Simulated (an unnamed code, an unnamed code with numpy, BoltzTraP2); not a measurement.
# How the level of theory moves the band edges of Al2O3 (Corundum), part 2 of 2

Which level of theory is worth its cost for the band edges of Al2O3 (Corundum)?

unnamed code; DFT LDA, scalar-relativistic, plane waves, PAW (the session's first sound run).

So far, gap on the ground-state mesh (eV): step 2 (the cell as tabulated, LDA) 6.18; step 5 (curvature at the band edges, PBE with spin–orbit coupling, PBE spin-orbit) 6.23; step 6 (ground state, BLYP) 6.50; step 7 (curvature at the band edges, BLYP) 6.50; step 8 (self-consistent run, r2SCAN) 7.13.

**9. Curvature at the band edges, r2SCAN**

Level of this step: DFT r2SCAN, scalar-relativistic, plane waves, PAW (unnamed code).

The geometry of step 7 again, with the functional and the cutoff changed.

Input file input.yaml:

```yaml
crystal:
  lattice:
    - [2.3802500188, 1.3742379891, 4.331867]
    - [-2.3802500188, 1.3742379891, 4.331867]
    - [0.0, -2.7484759782, 4.331867]
  atoms:
    - { symbol: Al, position: [0.3520371643, 0.3520371643, 0.3520371643] }
    - { symbol: Al, position: [0.1479628357, 0.1479628357, 0.1479628357] }
    - { symbol: Al, position: [0.6479628357, 0.6479628357, 0.6479628357] }
    - { symbol: Al, position: [0.8520371643, 0.8520371643, 0.8520371643] }
    - { symbol: O, position: [0.5556425398, 0.9443574602, 0.25] }
    - { symbol: O, position: [0.25, 0.5556425398, 0.9443574602] }
    - { symbol: O, position: [0.9443574602, 0.25, 0.5556425398] }
    - { symbol: O, position: [0.4443574602, 0.0556425398, 0.75] }
    - { symbol: O, position: [0.75, 0.4443574602, 0.0556425398] }
    - { symbol: O, position: [0.0556425398, 0.75, 0.4443574602] }
kpoints:
  mp_grid: { grid: [6, 6, 6] }
hamiltonian:
  xc: r2scan
scf:
  occupations: { method: gaussian, width: 0.01 }
  n_extra_bands: 16
output:
  eigenvalues: true
  eigenstates:
    kpoints:
      - [0.0, 0.0, 0.0]
      - [0.003030628, -0.003030628, 0.0]
      - [0.001749734, 0.001749734, -0.003499468]
      - [0.005515504, 0.005515504, 0.005515504]
      - [0.003380227, -0.000905729, -0.002474498]
      - [0.000905729, -0.003380227, 0.002474498]
      - [0.006043028, 0.001757073, 0.003900051]
      - [-0.001757073, -0.006043028, -0.003900051]
      [... 151 more points cut here ...]
checkpoint:
  read: start.run
  write: ck
  compress: false
  write_wavefunctions: false
  write_every: 100000
```

The cutoff isn't typed and follows the default for these files.

Started as:

```
dft run input.yaml --threads 4 --pin off --max-ram 16384MiB --backend cpu --events-out ev --progress --plain --runs-dir out
```

Numbers of over 12 decimals in the logs are rounded to 6 here.

Output:

```text
[...]
Crystal: 10 atoms, lattice volume = 85.018 Å³
Basis set: ecut = 500 eV, 2169 PW (Γ), exchange–correlation on 160×160×160 points (64 copies of the dense FFT grid, shifted against one another)
Bands: 40, of which v1, the nominal top of the filled ones, is band 24 counted from 1 (23 counted from 0)
Symmetry: 12 space group operations
[...]
k-points: 32 of 216
[...]
--- Band table (eV; the first three rows and the last of 32) ---
  k-point 0: bands = [... 20 lower, 6.8129, 7.2923, 7.2923, 7.3288, 14.4614, 17.4535, 19.2890, 19.9636, ... 12 higher]
  k-point 1: bands = [... 20 lower, 6.6202, 6.9797, 7.2500, 7.2755, 15.0893, 17.9686, 18.7962, 19.4951, ... 12 higher]
  k-point 2: bands = [... 20 lower, 6.4577, 6.7677, 7.0964, 7.1369, 16.4287, 18.2237, 18.4801, 18.9020, ... 12 higher]
  k-point 31: bands = [... 20 lower, 6.9471, 6.9471, 6.9471, 6.9471, 16.9486, 16.9486, 19.5269, 19.5269, ... 12 higher]
[key lines of the parts left out:]
SCF converged after 2 iterations
Free energy (F): -5590.625660 eV
Fermi energy:    10.895096 eV
```

The job ended after 21 s (4 threads of Arm Neoverse N1, shared host; peak memory 0.74 GiB).

This step gave:

- gap: 7.133 eV
- least direct gap at the extrema: 7.133 eV

Principal masses from central differences at 0.008 and 0.03 1/Å; none where several bands meet, where no mass tensor could be fitted or where the gap at the point is too small for a parabola; none for the valence maximum, since another band lies close below it and the curvature changes within a few kT or between the two step lengths. Band extrema:

```
      band  point  k1    k2    k3  valleys in the zone  degeneracy  E - E_VBM (eV)  direct gap there (eV)  m1 (m_e)  m2 (m_e)  m3 (m_e)  DOS mass of one valley (m_e)  conductivity mass (m_e)  non-parabolicity (1/eV)
conduction      Γ   0     0     0                    1           1           7.133                  7.133     0.383     0.383     0.412                         0.392                    0.392                        -
   valence      Γ   0     0     0                    1           1               0                  7.133         -         -         -                             -                        -                        -
   valence      F   0  -0.5  -0.5                    3           1         -0.2571                  10.87      1.03      3.35      12.4                           3.5                     2.22                        -
```

The gap goes from 6.18 eV at the first level to 7.13 eV.

**10. Ground state, PBE**

The same cell under PBE, so that only the level of theory changes.

This step: DFT PBE, scalar-relativistic, plane waves, PAW (unnamed code).

input.yaml, the sections that differ from step 9:

```yaml
hamiltonian:
  xc: pbe
scf:
  occupations: { method: gaussian, width: 0.01 }
output:
  forces: true
  stress: true
  eigenvalues: true
  populations: true
# crystal, kpoints: as in step 9
# checkpoint: removed
```

Output:

```text
[...]
Crystal: 10 atoms, lattice volume = 85.018 Å³
Basis set: ecut = 420 eV, 1653 PW (Γ), exchange–correlation on 72×72×72 points (8 copies of the dense FFT grid, shifted against one another)
Bands: 34, of which v1, the nominal top of the filled ones, is band 24 counted from 1 (23 counted from 0)
Symmetry: 12 space group operations
[...]
k-points: 32 of 216
[...]
k-point 31: bands = [... 20 lower, 7.3726, 7.3726, 7.3726, 7.3726, 16.4205, 16.4205, 18.8869, 18.8869, ... 6 higher]
--- Löwdin populations: 10 sites ---
  site symbol       q [e]
     0     Al      1.7068
     1     Al      1.7068
     2     Al      1.7068
     3     Al      1.7068
     4      O      6.7993
     5      O      6.7993
     6      O      6.7993
     7      O      6.7993
     8      O      6.7993
     9      O      6.7993
  spilling = 0.007857 (of n_electrons = 48.000000)
[key lines of the parts left out:]
SCF converged after 6 iterations
Free energy (F): -5569.549863 eV
Fermi energy:    10.848912 eV
P = ⅓ Tr σ = 7.3974 GPa (73.974 kbar)
```

It took 3.1 s on 4 threads; peak memory 0.41 GiB; 11 s of CPU time.

This step gave:

* free energy: -5569.5499 eV
* pressure: 7.397 GPa
* energy per atom: -556.9550 eV
* gap on the ground-state mesh: 6.236 eV
* direct gap on the ground-state mesh: 6.236 eV

Against step 8 (now PBE and cutoff 420 eV), the gap on the ground-state mesh goes from 7.13 to 6.24 eV.

**11. Curvature at the band edges, PBE**

Against step 9, at the same geometry, the functional and the cutoff change.

input.yaml: that of step 10 with these lines changed.

```diff
@@ -22,6 +22,21 @@
   occupations: { method: gaussian, width: 0.01 }
+  n_extra_bands: 16
 output:
-  forces: true
-  stress: true
   eigenvalues: true
-  populations: true
+  eigenstates:
+    kpoints:
+      - [0.0, 0.0, 0.0]
+      - [0.003030628, -0.003030628, 0.0]
+      - [0.001749734, 0.001749734, -0.003499468]
+      - [0.005515504, 0.005515504, 0.005515504]
+      - [0.003380227, -0.000905729, -0.002474498]
+      - [0.000905729, -0.003380227, 0.002474498]
+      - [0.006043028, 0.001757073, 0.003900051]
+      - [-0.001757073, -0.006043028, -0.003900051]
+      [... 151 more points cut here ...]
+checkpoint:
+  read: start.run
+  write: ck
+  compress: false
+  write_wavefunctions: false
+  write_every: 100000
```

Output:

```text
[...]
Crystal: 10 atoms, lattice volume = 85.018 Å³
Basis set: ecut = 420 eV, 1653 PW (Γ)
Bands: 40, of which v1, the nominal top of the filled ones, is band 24 counted from 1 (23 counted from 0)
Symmetry: 12 space group operations
[...]
k-points: 32 of 216
[...]
--- Band table (eV; the first three rows and the last of 32) ---
  k-point 0: bands = [... 20 lower, 7.2451, 7.7078, 7.7078, 7.7308, 13.9671, 16.8866, 18.5233, 19.2988, ... 12 higher]
  k-point 1: bands = [... 20 lower, 7.0520, 7.3956, 7.6674, 7.6851, 14.5962, 17.3902, 18.0908, 18.9390, ... 12 higher]
  k-point 2: bands = [... 20 lower, 6.8930, 7.1949, 7.5173, 7.5530, 15.9073, 17.5803, 17.9005, 18.2691, ... 12 higher]
  k-point 31: bands = [... 20 lower, 7.3726, 7.3726, 7.3726, 7.3726, 16.4205, 16.4205, 18.8869, 18.8869, ... 12 higher]
[key lines of the parts left out:]
SCF converged after 2 iterations
Free energy (F): -5569.549892 eV
Fermi energy:    10.848935 eV
```

It took 11 s on 4 threads; peak memory 0.49 GiB.

Numbers from this step:

```
gap                             : 6.236 eV
least direct gap at the extrema : 6.236 eV
```

Principal masses from central differences at 0.008 and 0.03 1/Å; none where several bands meet, where no mass tensor could be fitted or where the gap at the point is too small for a parabola; none for the valence maximum, since another band lies close below it and the curvature changes within a few kT or between the two step lengths. Band extrema:

```
      band  point  k1    k2    k3  valleys in the zone  degeneracy  E - E_VBM (eV)  direct gap there (eV)  m1 (m_e)  m2 (m_e)  m3 (m_e)  DOS mass of one valley (m_e)  conductivity mass (m_e)  non-parabolicity (1/eV)
conduction      Γ   0     0     0                    1           1           6.236                  6.236     0.377     0.377     0.402                         0.385                    0.385                        -
   valence      Γ   0     0     0                    1           1               0                  6.236         -         -         -                             -                        -                        -
   valence      F   0  -0.5  -0.5                    3           1          -0.239                  9.896      1.04      3.13      13.2                           3.5                     2.21                        -
```

The gap goes from 6.18 eV at the first level to 6.24 eV.

**12. Self-consistent run, PBEsol**

This step: DFT PBEsol, scalar-relativistic, plane waves, PAW (unnamed code).

input.yaml, the sections that differ from step 11:

```yaml
hamiltonian:
  xc: pbesol
scf:
  occupations: { method: gaussian, width: 0.01 }
output:
  forces: true
  stress: true
  eigenvalues: true
  populations: true
  write_density: true
  write_potential: true
  elf: true
  volumetric_format: npy
# crystal, kpoints: as in step 11
# checkpoint: removed
```

Output:

```text
[...]
Crystal: 10 atoms, lattice volume = 85.018 Å³
Basis set: ecut = 420 eV, 1653 PW (Γ), exchange–correlation on 72×72×72 points (8 copies of the dense FFT grid, shifted against one another)
Bands: 34, of which v1, the nominal top of the filled ones, is band 24 counted from 1 (23 counted from 0)
Symmetry: 12 space group operations
[...]
k-points: 32 of 216
[...]
k-point 31: bands = [... 20 lower, 7.2579, 7.2579, 7.2579, 7.2579, 16.1843, 16.1843, 18.6099, 18.6099, ... 6 higher]
--- Löwdin populations: 10 sites ---
  site symbol       q [e]
     0     Al      1.7329
     1     Al      1.7329
     2     Al      1.7329
     3     Al      1.7329
     4      O      6.7799
     5      O      6.7799
     6      O      6.7799
     7      O      6.7799
     8      O      6.7799
     9      O      6.7799
  spilling = 0.008102 (of n_electrons = 48.000000)
[key lines of the parts left out:]
SCF converged after 6 iterations
Free energy (F): -5478.844747 eV
Fermi energy:    10.684993 eV
P = ⅓ Tr σ = 1.7657 GPa (17.657 kbar)
```

It took 3.4 s on 4 threads; peak memory 0.42 GiB; 12 s of CPU time.

This step gave:

```
free energy                         : -5478.8447 eV
pressure                            : 1.766 GPa
energy per atom                     : -547.8845 eV
gap on the ground-state mesh        : 6.132 eV
direct gap on the ground-state mesh : 6.132 eV
```

Between step 6 and this run (PBEsol) the value for the gap on the ground-state mesh moves from 6.50 eV to 6.13 eV.

**13. Curvature at the band edges, PBEsol**

The geometry of step 11 again, with the functional changed.

input.yaml, the sections that differ from step 12:

```yaml
scf:
  occupations: { method: gaussian, width: 0.01 }
  n_extra_bands: 16
output:
  eigenvalues: true
  eigenstates:
    kpoints:
      - [0.0, 0.0, 0.0]
      - [0.003030628, -0.003030628, 0.0]
      - [0.001749734, 0.001749734, -0.003499468]
      - [0.005515504, 0.005515504, 0.005515504]
      - [0.003380227, -0.000905729, -0.002474498]
      - [0.000905729, -0.003380227, 0.002474498]
      - [0.006043028, 0.001757073, 0.003900051]
      - [-0.001757073, -0.006043028, -0.003900051]
      [... 151 more points cut here ...]
checkpoint:
  read: start.run
  write: ck
  compress: false
  write_wavefunctions: false
  write_every: 100000
# crystal, kpoints, hamiltonian: as in step 12
```

Output:

```text
[...]
Crystal: 10 atoms, lattice volume = 85.018 Å³
Basis set: ecut = 420 eV, 1653 PW (Γ)
Bands: 40, of which v1, the nominal top of the filled ones, is band 24 counted from 1 (23 counted from 0)
Symmetry: 12 space group operations
[...]
k-points: 32 of 216
[...]
--- Band table (eV; the first three rows and the last of 32) ---
  k-point 0: bands = [... 20 lower, 7.1261, 7.5971, 7.5971, 7.6190, 13.7510, 16.6070, 18.3195, 19.0300, ... 12 higher]
  k-point 1: bands = [... 20 lower, 6.9284, 7.2787, 7.5559, 7.5730, 14.3841, 17.1172, 17.8684, 18.6642, ... 12 higher]
  k-point 2: bands = [... 20 lower, 6.7696, 7.0757, 7.4023, 7.4388, 15.6937, 17.3376, 17.6346, 18.0356, ... 12 higher]
  k-point 31: bands = [... 20 lower, 7.2579, 7.2579, 7.2579, 7.2579, 16.1843, 16.1843, 18.6099, 18.6099, ... 12 higher]
[key lines of the parts left out:]
SCF converged after 2 iterations
Free energy (F): -5478.844719 eV
Fermi energy:    10.685007 eV
```

Wall time 11 s (4 threads); peak memory 0.49 GiB.

Numbers from this step:

```
gap                             : 6.132 eV
least direct gap at the extrema : 6.132 eV
```

Principal masses from central differences at 0.008 and 0.03 1/Å; none where several bands meet, where no mass tensor could be fitted or where the gap at the point is too small for a parabola. Band extrema:

```
      band  point  k1    k2    k3  valleys in the zone  degeneracy  E - E_VBM (eV)  direct gap there (eV)  m1 (m_e)  m2 (m_e)  m3 (m_e)  DOS mass of one valley (m_e)  conductivity mass (m_e)  non-parabolicity (1/eV)
conduction      Γ   0     0     0                    1           1           6.132                  6.132     0.374     0.374       0.4                         0.382                    0.382                        -
   valence      Γ   0     0     0                    1           1               0                  6.132         -         -         -                             -                        -                        -
   valence      F   0  -0.5  -0.5                    3           1          -0.241                  9.711      1.02      3.03        13                          3.42                     2.16                        -
```

The gap goes from 6.18 eV at the first level to 6.13 eV.

**14. The levels side by side**

This step: a comparison of the levels above (unnamed code with numpy post-processing).

Conductivity masses. Electrons: from the curvature at the edge. Holes: thermal values at 300 K, over all valleys and branches. CPU times add up the ground-state, band and mass runs of each level on shared hosts; where the first level's ground state is a relaxation, they do not compare like with like.

```
                        level  gap (eV)  VBM  CBM  electron conductivity mass (mₑ)  hole conductivity mass (mₑ)  CPU (s)
                     LDA, PAW     6.179    Γ    Γ                            0.391                         3.55      136
PBE, spin-orbit coupling, PAW     6.229    Γ    Γ                            0.385                         3.98     1718
                    BLYP, PAW     6.497    Γ    Γ                            0.402                         3.78      112
                  r2SCAN, PAW     7.133    Γ    Γ                            0.392                         3.66      213
                     PBE, PAW     6.236    Γ    Γ                            0.385                         3.67      112
                  PBEsol, PAW     6.132    Γ    Γ                            0.382                         3.59      111
```

**15. Summary of results**

```yaml
lda_paw: gap 6.18 eV, Γ to Γ, electron conductivity mass 0.391 mₑ
pbe_spin_orbit_coupling_paw: gap 6.23 eV, Γ to Γ, electron conductivity mass 0.385 mₑ
blyp_paw: gap 6.50 eV, Γ to Γ, electron conductivity mass 0.402 mₑ
r2scan_paw: gap 7.13 eV, Γ to Γ, electron conductivity mass 0.392 mₑ
pbe_paw: gap 6.24 eV, Γ to Γ, electron conductivity mass 0.385 mₑ
pbesol_paw: gap 6.13 eV, Γ to Γ, electron conductivity mass 0.382 mₑ
```

The electron mass moves less than the gap (0.38 to 0.40 mₑ), so the choice among these levels matters little for it. At the common cell the levels leave pressures from -5.2 to 11.4 GPa; each relaxed on its own would give another gap. Spin–orbit coupling changes the gap by -0.01 eV. Every level here is semilocal, and such functionals tend to give gaps that are too small, so their spread is no measure of the error. All levels share one cell, so the differences come from the level of theory, with the cutoffs and files that go with it.

Computed beside measured:

```
                 quantity  measured              LDA   PBE spin-orbit             BLYP           r2SCAN              PBE           PBEsol
band gap (least gap) (eV)       8.7  6.18 (-2.52 eV)  6.23 (-2.47 eV)  6.50 (-2.20 eV)  7.13 (-1.57 eV)  6.24 (-2.46 eV)  6.13 (-2.57 eV)
```

Cost of the run behind each value, in core time: LDA 45 s, PBE spin-orbit 11 min, BLYP 46 s, r2SCAN 84 s, PBE 45 s, PBEsol 44 s.

Measured values from pmc:5906618 (2018).

How well it matches: For the band gap, of the levels listed nearest comes r2SCAN (-1.57 eV, a clear miss) and farthest PBEsol (-2.57 eV, a clear miss). Local and semilocal functionals usually give gaps below the measured ones. An optical gap can lie under the band gap by the exciton's binding. Zero-point and thermal motion shift the measured gap.

[Launcher and loader lines and one remark on files are left out of these logs.]

[Logs are printed without paths, hosts, clocks, repeated set-up lines and the standing remarks that a program may print on its own settings, such as how far it seeks lower states.]

[Hosts, paths, dates, database ids (printed as entryN), source tags and the programs' standing remarks are cut or masked in the printed files.]
